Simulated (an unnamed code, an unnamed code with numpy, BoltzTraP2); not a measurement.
# Band extrema and thermoelectric coefficients of CrAgS2, part 3 of 3

How do electrons and holes move in CrAgS2? Find the band edges, their curvature and the transport coefficients against doping.

unnamed code; DFT PBEsol, scalar-relativistic, plane waves, PAW.

So far. Step 4 (Band mesh and path): No band crosses the Fermi level on this path. Step 7 (Curvature at the band edges): The refined gap is 0.592 eV, 51 meV under the value on the ground-state mesh, which misses an extremum.

The database entry behind the starting cell differs from later determinations by our own check (c about 0.3 % short), so it need not match the best structure at ambient conditions.

## 8. Transport from the interpolated bands

The bands are interpolated by star functions and summed on a fine mesh. With rigid bands and one relaxation time τ, the Seebeck coefficient is free of τ and the conductivities scale with it.

This step: DFT PBEsol, scalar-relativistic, plane waves, PAW (unnamed code with numpy post-processing).

This step gave:

```
hole density-of-states mass at 300 K     : 3.94 m_e, all valleys
electron density-of-states mass at 300 K : 2.23 m_e, all valleys; rough where light
gap used                                 : 0.5918 eV
```

Rigid bands, constant relaxation time; rows that the mesh does not resolve are left out; y agrees with x. Transport, by row, the first 40 of 48 rows:

```tsv
T (K)	doping (cm^-3, + holes)	mu - E_VBM (eV)	S x (uV/K)	S z (uV/K)	sigma/tau x (1/(Ω m s))	sigma/tau z (1/(Ω m s))	kappa_e/tau x (W/(m K s))	kappa_e/tau z (W/(m K s))	S² sigma/tau x (W/(m K² s))	S² sigma/tau z (W/(m K² s))	R_H, B along z (cm³/C)	Lorenz number (1e-8 V²/K²)	conductivity mass (m_e)	minority/majority carriers	mean S with tau ~ 1/DOS (uV/K)
300	-1.00e21	0.7576	-68.2	-67.8	4.07e19	3.35e19	2.89e14	2.34e14	1.89e11	1.54e11	-0.00574	2.36	0.736	3.70e-14	-27.8
300	-3.00e20	0.6606	-120.1	-120.5	1.26e19	1.03e19	8.23e13	6.75e13	1.82e11	1.50e11	-0.0191	2.18	0.714	5.20e-12	-81.3
300	-1.00e20	0.6085	-195.7	-195.7	4.24e18	3.48e18	2.52e13	2.07e13	1.63e11	1.33e11	-0.0567	1.98	0.706	1.20e-10	-158.8
300	-3.00e19	0.5689	-293.3	-292.9	1.28e18	1.05e18	7.17e12	5.92e12	1.10e11	9.02e10	-0.188	1.87	0.702	1.80e-9	-257.2
300	-1.00e19	0.5381	-386.4	-385.9	4.28e17	3.51e17	2.35e12	1.94e12	6.39e10	5.23e10	-0.564	1.83	0.7	1.80e-8	-350.4
300	-3.00e18	0.5061	-489.6	-489.1	1.28e17	1.06e17	7.01e11	5.79e11	3.08e10	2.52e10	-1.88	1.82	0.7	2.10e-7	-453.6
300	-1.00e18	0.4775	-584.1	-583.6	4.28e16	3.52e16	2.33e11	1.93e11	1.46e10	1.20e10	-5.64	1.82	0.7	1.90e-6	-548.1
300	-1.00e17	0.4178	-782.2	-781.6	4.28e15	3.52e15	2.38e10	2.01e10	2.62e9	2.15e9	-56.4	1.87	0.7	1.90e-4	-746.4
300	1.00e17	0.196	884.6	870.7	1.55e15	2.55e15	1.04e10	1.29e10	1.21e9	1.93e9	32.8	1.99	1.5	1.90e-4	786.8
300	1.00e18	0.1364	687.5	672.9	1.54e16	2.55e16	8.99e10	1.17e11	7.30e9	1.15e10	3.29	1.76	1.5	1.90e-6	590.9
300	3.00e18	0.108	593.1	578.4	4.63e16	7.64e16	2.69e11	3.51e11	1.63e10	2.56e10	1.1	1.75	1.5	2.10e-7	496.5
300	1.00e19	0.0766	489.9	475.1	1.54e17	2.54e17	8.95e11	1.17e12	3.69e10	5.73e10	0.327	1.75	1.5	1.90e-8	393.7
300	3.00e19	0.0476	397	381.6	4.58e17	7.55e17	2.66e12	3.47e12	7.22e10	1.10e11	0.107	1.75	1.52	2.00e-9	301.5
300	1.00e20	0.0145	298.7	281.6	1.49e18	2.45e18	8.63e12	1.13e13	1.33e11	1.94e11	0.0307	1.75	1.56	1.70e-10	206.2
300	3.00e20	-0.0191	216.3	195.4	4.23e18	6.83e18	2.43e13	3.19e13	1.98e11	2.61e11	0.00896	1.75	1.66	1.50e-11	133.2
300	1.00e21	-0.066	136.3	110	1.28e19	1.88e19	7.16e13	9.44e13	2.37e11	2.27e11	0.00183	1.79	1.91	7.50e-13	85
600	-1.00e21	0.738	-126.1	-123.1	3.94e19	3.20e19	5.08e14	4.00e14	6.26e11	4.85e11	-0.00559	2.13	0.764	4.70e-7	-66.2
600	-3.00e20	0.6296	-203.2	-201.8	1.22e19	1.00e19	1.53e14	1.22e14	5.05e11	4.07e11	-0.019	2.07	0.736	1.30e-5	-143.1
600	-1.00e20	0.5572	-288.7	-287.5	4.12e18	3.37e18	5.02e13	4.03e13	3.43e11	2.79e11	-0.0568	2.02	0.728	1.50e-4	-230.2
600	-3.00e19	0.4893	-388.2	-386.6	1.24e18	1.02e18	1.57e13	1.31e13	1.87e11	1.52e11	-0.189	2.12	0.725	0.0019	-331
600	-1.00e19	0.4317	-474.2	-468.2	4.23e17	3.48e17	7.65e12	7.55e12	9.52e10	7.63e10	-0.552	3.19	0.72	0.017	-421.5
600	-3.00e18	0.3761	-513.1	-474.7	1.52e17	1.28e17	9.15e12	1.11e13	4.00e10	2.88e10	-1.48	11.4	-	0.15	-495.1
600	-1.00e18	0.3451	-444.2	-346.5	9.17e16	8.18e16	1.33e13	1.60e13	1.81e10	9.82e9	-2.2	26.7	-	0.48	-502
600	-1.00e17	0.3282	-342.4	-201.7	7.39e16	6.98e16	1.60e13	1.84e13	8.66e9	2.84e9	-2.41	38.6	-	0.93	-475.8
600	1.00e17	0.3243	-311.3	-161.7	7.10e16	6.82e16	1.66e13	1.88e13	6.88e9	1.78e9	-2.41	41.2	-	0.93	-465.1
600	1.00e18	0.3074	-142.2	31.7	6.28e16	6.54e16	1.85e13	1.96e13	1.27e9	65700000	-2.15	49.4	-	0.48	-390.7
600	3.00e18	0.2764	214.7	345.2	6.53e16	7.88e16	1.78e13	1.64e13	3.01e9	9.39e9	-0.914	41.4	-	0.15	-127.7
600	1.00e19	0.2213	506.3	515.2	1.35e17	1.84e17	9.53e12	8.25e12	3.46e10	4.87e10	0.0802	10	1.9	0.017	343.2
600	3.00e19	0.165	480.7	462.1	3.78e17	5.25e17	6.34e12	6.67e12	8.75e10	1.12e11	0.0608	2.52	1.98	0.002	405.7
600	1.00e20	0.1015	386.3	364.2	1.24e18	1.72e18	1.21e13	1.50e13	1.86e11	2.28e11	0.0191	1.55	2.01	1.70e-4	326
600	3.00e20	0.041	294.4	272.2	3.68e18	5.00e18	3.35e13	4.29e13	3.19e11	3.71e11	0.00598	1.48	2.05	1.80e-5	240.6
600	1.00e21	-0.0341	195.9	175.4	1.18e19	1.52e19	1.09e14	1.40e14	4.52e11	4.67e11	0.00145	1.54	2.18	1.30e-6	157.4
900	-1.00e21	0.7063	-169.2	-165	3.72e19	2.98e19	6.39e14	4.99e14	1.07e12	8.13e11	-0.00544	1.89	0.81	1.60e-4	-102.5
900	-3.00e20	0.5787	-257.2	-253.3	1.16e19	9.42e18	2.09e14	1.67e14	7.70e11	6.04e11	-0.0185	1.99	0.778	0.0027	-188.8
900	-1.00e20	0.4845	-337.3	-329.7	4.05e18	3.30e18	1.01e14	9.33e13	4.61e11	3.58e11	-0.0535	2.88	0.763	0.027	-273.8
900	-3.00e19	0.4033	-369.2	-336.7	1.58e18	1.32e18	1.14e14	1.24e14	2.15e11	1.49e11	-0.131	8.73	-	0.21	-339.3
900	-1.00e19	0.364	-321.9	-255.8	1.05e18	9.22e17	1.49e14	1.62e14	1.09e11	6.03e10	-0.176	16.9	-	0.57	-346.6
900	-3.00e18	0.3486	-280.1	-197.7	9.25e17	8.32e17	1.65e14	1.77e14	7.26e10	3.25e10	-0.187	21	-	0.84	-338.4
900	-1.00e18	0.3441	-265	-178	8.94e17	8.12e17	1.70e14	1.81e14	6.28e10	2.57e10	-0.188	22.2	-	0.94	-334.4
900	-1.00e17	0.342	-257.8	-168.7	8.82e17	8.04e17	1.72e14	1.82e14	5.86e10	2.29e10	-0.189	22.8	-	0.99	-332.3
```

Mean of the diagonal. Table of Seebeck coefficient by p-type doping:

```tsv
p-type doping (cm^-3)	300 K (μV/K)	600 K (μV/K)	900 K (μV/K)
1.0e17	880	-261	-226
1.0e18	683	-84.2	-218
3.0e18	588	258	-199
1.0e19	485	509	-125
3.0e19	392	474	88.6
1.0e20	293	379	332
3.0e20	209	287	315
1.0e21	128	189	223
```

The density of states has structure finer than the step of the table below, so its rows give means over 0.1 eV, whole bins alone (the curve runs from -1.5 to 2.08 eV). Peaks (eV: height): -1.00: 4.39, -0.90: 4.53, -0.68: 4.81, -0.56: 5.42, -0.10: 2.87, 1.34: 3.23, 2.04: 4.23.

Density of states against energy, zero at the valence-band maximum; means over each step:

energy (eV), density of states (states/eV/cell) and a bar:
```
     -1.4       2.90 #####################
     -1.3       2.27 #################
     -1.2       2.04 ###############
     -1.1       2.37 #################
     -1.0       3.95 #############################
     -0.9       3.73 ############################
     -0.8       1.93 ##############
     -0.7       3.23 ########################
     -0.6       3.69 ###########################
     -0.5       3.82 ############################
     -0.4       2.94 ######################
     -0.3       2.78 #####################
     -0.2       2.10 ###############
     -0.1       2.20 ################
      0.0       0.28 ##
      0.1       0.00 
      0.2       0.00 
      0.3       0.00 
      0.4       0.00 
      0.5       0.00 
      0.6       0.15 #
      0.7       0.48 ####
      0.8       0.89 #######
      0.9       1.40 ##########
      1.0       1.88 ##############
      1.1       2.20 ################
      1.2       2.62 ###################
      1.3       3.04 ######################
      1.4       2.98 ######################
      1.5       2.25 #################
      1.6       2.94 ######################
      1.7       3.69 ###########################
      1.8       3.59 ##########################
      1.9       4.00 ##############################
      2.0       4.06 ##############################
```

The hot, lightly doped rows show conduction by both carriers. Its onset is set by the gap, which a semilocal level does not get right.

Settings: bands on 18×18×18 points, 3229 star functions (5 a point), sums on 120×120×120; no shift of the gap.

## 9. BoltzTraP2

BoltzTraP2 reads the same dense bands, as an independent check.

This step: DFT PBEsol, scalar-relativistic, plane waves, PAW; rigid bands, constant relaxation time (BoltzTraP2 26.3.1).

Started as:

```bash
$ btp2 -vv -n 2 interpolate -m 5 -e -0.1 -E 0.1 boltztrap.boltztrap
$ btp2 -vv -n 2 integrate interpolation.bt2 300:801:250
```

Numbers of over 12 decimals in the logs are rounded to 6 here.

The program printed:

```text
[... loader messages cut ...]
INFO    │ successfully loaded a VASP calculation
INFO    │ Fermi energy: 0.385156
INFO    │ Number of independent second-order linear response tensors: 2
INFO    │ Nvalence (before BANDANA) = 45.0
INFO    │ BANDANA output
INFO    │ 18 0.257072 0.322460 True
INFO    │ 19 0.275924 0.326970 True
INFO    │ 20 0.299785 0.331037 True
INFO    │ 21 0.325141 0.356540 True
INFO    │ 22 0.346071 0.368959 True
INFO    │ 23 0.352167 0.374193 True
INFO    │ 24 0.398249 0.465685 True
INFO    │ 25 0.430563 0.465685 True
INFO    │ 26 0.457436 0.540150 True
INFO    │ 50 0.263290 0.290778 True
INFO    │ 51 0.272463 0.332067 True
INFO    │ 52 0.289242 0.365990 True
INFO    │ 53 0.309485 0.365990 True
INFO    │ 54 0.396123 0.435461 True
INFO    │ 55 0.421001 0.455637 True
INFO    │ 56 0.421001 0.464322 True
INFO    │ 57 0.458471 0.507963 True
INFO    │ 58 0.476956 0.507963 True
INFO    │ Nvalence (after BANDANA chops off low and high lying bands) = 10.0
INFO    │ there are 580 irreducible k points in the input
INFO    │ 2900 irreducible k points have been requested
INFO    │ 12 unique rotations
INFO    │ 34800 total k points in the sphere
INFO    │ 3056
```

The job ended after 8.7 s (2 threads of Intel Xeon 6975P-C (Granite Rapids), shared host; peak memory 1.3 GiB).

Resolved: 1.6 or more steps of the interpolation mesh to the thermal or Fermi wavevector, and some 400 points in the thermal shell; interpolated between the rows of .condtens and .halltens to the stated doping; y agrees with x. Transport, by row:

```tsv
T (K)	doping (cm^-3, + holes)	mu - E_VBM (eV)	S x (uV/K)	S z (uV/K)	sigma/tau x (1/(Ω m s))	sigma/tau z (1/(Ω m s))	kappa_e/tau x (W/(m K s))	kappa_e/tau z (W/(m K s))	R_H xyz, B along z (cm³/C)	resolved by the mesh
300	-1.00e21	0.7576	-68.2	-68.3	4.09e19	3.36e19	2.89e14	2.34e14	-0.00571	yes
300	-3.00e20	0.6608	-120.8	-120.4	1.26e19	1.03e19	8.26e13	6.82e13	-0.0192	yes
300	-1.00e20	0.6085	-195.7	-194.2	4.22e18	3.49e18	2.53e13	2.09e13	-0.0571	yes
300	-3.00e19	0.5687	-293	-291.4	1.27e18	1.06e18	7.20e12	5.95e12	-0.19	yes
300	-1.00e19	0.5377	-385.9	-384.3	4.24e17	3.52e17	2.36e12	1.95e12	-0.57	yes
300	-1.00e18	0.4771	-583.5	-581.9	4.24e16	3.52e16	2.33e11	1.93e11	-5.7	yes
300	1.00e18	0.1366	686.9	672.8	1.54e16	2.55e16	8.99e10	1.17e11	3.29	yes
300	1.00e19	0.0768	489.4	475	1.54e17	2.54e17	8.98e11	1.16e12	0.327	yes
300	3.00e19	0.0478	396.5	381.5	4.58e17	7.55e17	2.67e12	3.46e12	0.107	yes
300	1.00e20	0.0146	298.5	281.6	1.49e18	2.45e18	8.64e12	1.12e13	0.0306	yes
300	3.00e20	-0.0191	216.2	195.1	4.23e18	6.84e18	2.43e13	3.18e13	0.00892	yes
300	1.00e21	-0.066	136	109.7	1.28e19	1.87e19	7.18e13	9.48e13	0.00183	yes
550	-1.00e21	0.7422	-117.4	-114.9	3.97e19	3.24e19	4.77e14	3.77e14	-0.0056	yes
550	-3.00e20	0.6364	-192	-190.7	1.23e19	1.01e19	1.42e14	1.14e14	-0.019	yes
550	-1.00e20	0.5676	-276.4	-275	4.14e18	3.40e18	4.64e13	3.75e13	-0.057	yes
550	-3.00e19	0.5044	-376.2	-374.6	1.25e18	1.02e18	1.40e13	1.14e13	-0.19	yes
550	-1.00e19	0.4508	-467.5	-464.4	4.18e17	3.44e17	5.33e12	4.76e12	-0.566	yes
550	-1.00e18	0.3554	-528.5	-457.6	6.13e16	5.32e16	5.86e12	7.36e12	-3.54	yes
550	1.00e18	0.2913	57.2	237.5	3.23e16	3.71e16	1.02e13	1.01e13	-2.89	yes
550	1.00e19	0.1963	550.6	537.6	1.31e17	1.85e17	3.57e12	3.39e12	0.175	yes
550	3.00e19	0.1441	477.6	455.6	3.84e17	5.47e17	4.11e12	4.85e12	0.0685	yes
550	1.00e20	0.0857	377.4	354.3	1.27e18	1.80e18	1.10e13	1.40e13	0.0203	yes
550	3.00e20	0.0298	285.6	262.3	3.74e18	5.20e18	3.20e13	4.12e13	0.00626	yes
550	1.00e21	-0.0404	188.3	166.5	1.19e19	1.56e19	1.04e14	1.35e14	0.00148	yes
800	-1.00e21	0.7181	-156.3	-152.4	3.80e19	3.06e19	6.04e14	4.73e14	-0.00548	yes
800	-3.00e20	0.5975	-242.2	-239	1.18e19	9.62e18	1.89e14	1.50e14	-0.0187	yes
800	-1.00e20	0.5099	-327.9	-323.6	4.03e18	3.28e18	7.20e13	6.11e13	-0.0556	yes
800	-3.00e19	0.4274	-400.8	-384.3	1.33e18	1.10e18	5.04e13	5.32e13	-0.166	yes
800	-1.00e19	0.3745	-384.4	-330.6	6.75e17	5.80e17	6.96e13	7.88e13	-0.301	yes
800	-1.00e18	0.3409	-290.3	-193.6	4.79e17	4.38e17	9.09e13	9.94e13	-0.364	no
800	1.00e18	0.3332	-255.5	-149	4.50e17	4.20e17	9.58e13	1.03e14	-0.366	no
800	1.00e19	0.2997	-47.8	75.4	3.90e17	4.05e17	1.08e14	1.06e14	-0.286	yes
800	3.00e19	0.2477	270.1	330.7	4.79e17	5.73e17	8.96e13	7.76e13	-0.0621	yes
800	1.00e20	0.1686	383.8	376.1	1.20e18	1.54e18	4.62e13	4.22e13	0.0115	yes
800	3.00e20	0.0899	317.9	300.4	3.46e18	4.42e18	4.88e13	5.51e13	0.00543	yes
800	1.00e21	-0.0052	219.7	202.9	1.12e19	1.38e19	1.28e14	1.55e14	0.00154	yes
```

Where its mesh resolves the carriers it lies within 1 µV/K of the own sums, in the mean over directions.

## 10. Transport again, with the gap or the interpolation changed

Another number of star functions tests whether the interpolation has settled.

This step: DFT PBEsol, scalar-relativistic, plane waves, PAW (unnamed code with numpy post-processing).

Mean of the diagonal. Table of Seebeck coefficient by n-type doping:

```tsv
n-type doping (cm^-3)	300 K (μV/K)	600 K (μV/K)	900 K (μV/K)
1.0e17	-782	-296	-228
1.0e18	-584	-412	-236
3.0e18	-489	-500	-253
1.0e19	-386	-472	-300
3.0e19	-293	-388	-358
1.0e20	-196	-288	-335
3.0e20	-120	-203	-256
1.0e21	-68	-125	-168
```

Mean of the diagonal. The Seebeck coefficient by p-type doping:

```tsv
p-type doping (cm^-3)	300 K (μV/K)	600 K (μV/K)	900 K (μV/K)
1.0e17	880	-262	-226
1.0e18	683	-84.5	-218
3.0e18	588	258	-199
1.0e19	485	509	-125
3.0e19	392	474	88.4
1.0e20	293	379	332
3.0e20	209	287	315
1.0e21	128	189	223
```

The hot, lightly doped rows show conduction by both carriers. Its onset is set by the gap, which a semilocal level does not get right.

Settings: bands on 18×18×18 points, 7650 star functions (12 a point), sums on 120×120×120; no shift of the gap.

For p-type 1e18 cm⁻³ at 900 K the Seebeck coefficient goes from -218 to -218 µV/K.

## 11. Summary of results

* gap: 0.592 eV, indirect
* valence-band maximum: k = (0, 0.17, -0.17)
* conduction-band minimum: k = (-0.75, -0.34, -0.34)
* electron masses (mₑ): 0.438, 0.453, 4.92
* electron valleys: 6
* hole masses (mₑ): 0.36, 1.94, 2.1
* hole valleys: 6
* Seebeck coefficient at 300 K, n-type 1e19 cm⁻³ (x, y, z): -386, -386, -386 µV/K
* Seebeck coefficient at 300 K, p-type 1e19 cm⁻³ (x, y, z): 490, 490, 475 µV/K

In words: CrAgS2 has an indirect gap of 0.59 eV at this level, from k = (0, 0.17, -0.17) to k = (-0.75, -0.34, -0.34), with conductivity masses of 0.64 mₑ (from the curvature) for electrons and 0.80 mₑ for holes. The conduction valley is strongly anisotropic: its heaviest mass is 11 times its lightest. A second conduction valley lies only 0.008 eV higher, about kT at 300 K or less and within the error of the functional, so it shares the electrons and the place of the minimum is not settled. At 1e20 cm⁻³ and 300 K the power factor over τ is about equal for electrons and holes. At low doping and high temperature, carriers excited across this gap cut the Seebeck coefficient and raise the Lorenz number. BoltzTraP2 and the finer own interpolation differ by 0 µV/K in the median over 12 shared points, 1 at most. Between 1e17 and 1e18 cm⁻³ the Seebeck coefficient of holes falls by 197 µV/K, the (k/e) ln 10 = 198 µV/K a decade of a non-degenerate gas. Semilocal functionals usually give gaps that are too small, and light masses that are too light along with them. Spin–orbit coupling is left out, which can shift and split bands of the heavier elements. The cell is held at the given size, where this functional leaves a pressure of -3.4 GPa; gaps, masses and elastic constants belong to that cell. The cell carries a net moment that comes from the starting order; the ground state may order otherwise, with other bands. With a net moment the two band edges can belong to opposite spins, so this gap need not be an optical one.

[Launcher and loader lines and one remark on files are left out of these logs.]

[Logs are printed without paths, hosts, clocks, repeated set-up lines and the standing remarks that a program may print on its own settings, such as how far it seeks lower states.]

[Hosts, paths, dates, database ids (printed as entryN), source tags and the programs' standing remarks are cut or masked in the printed files.]
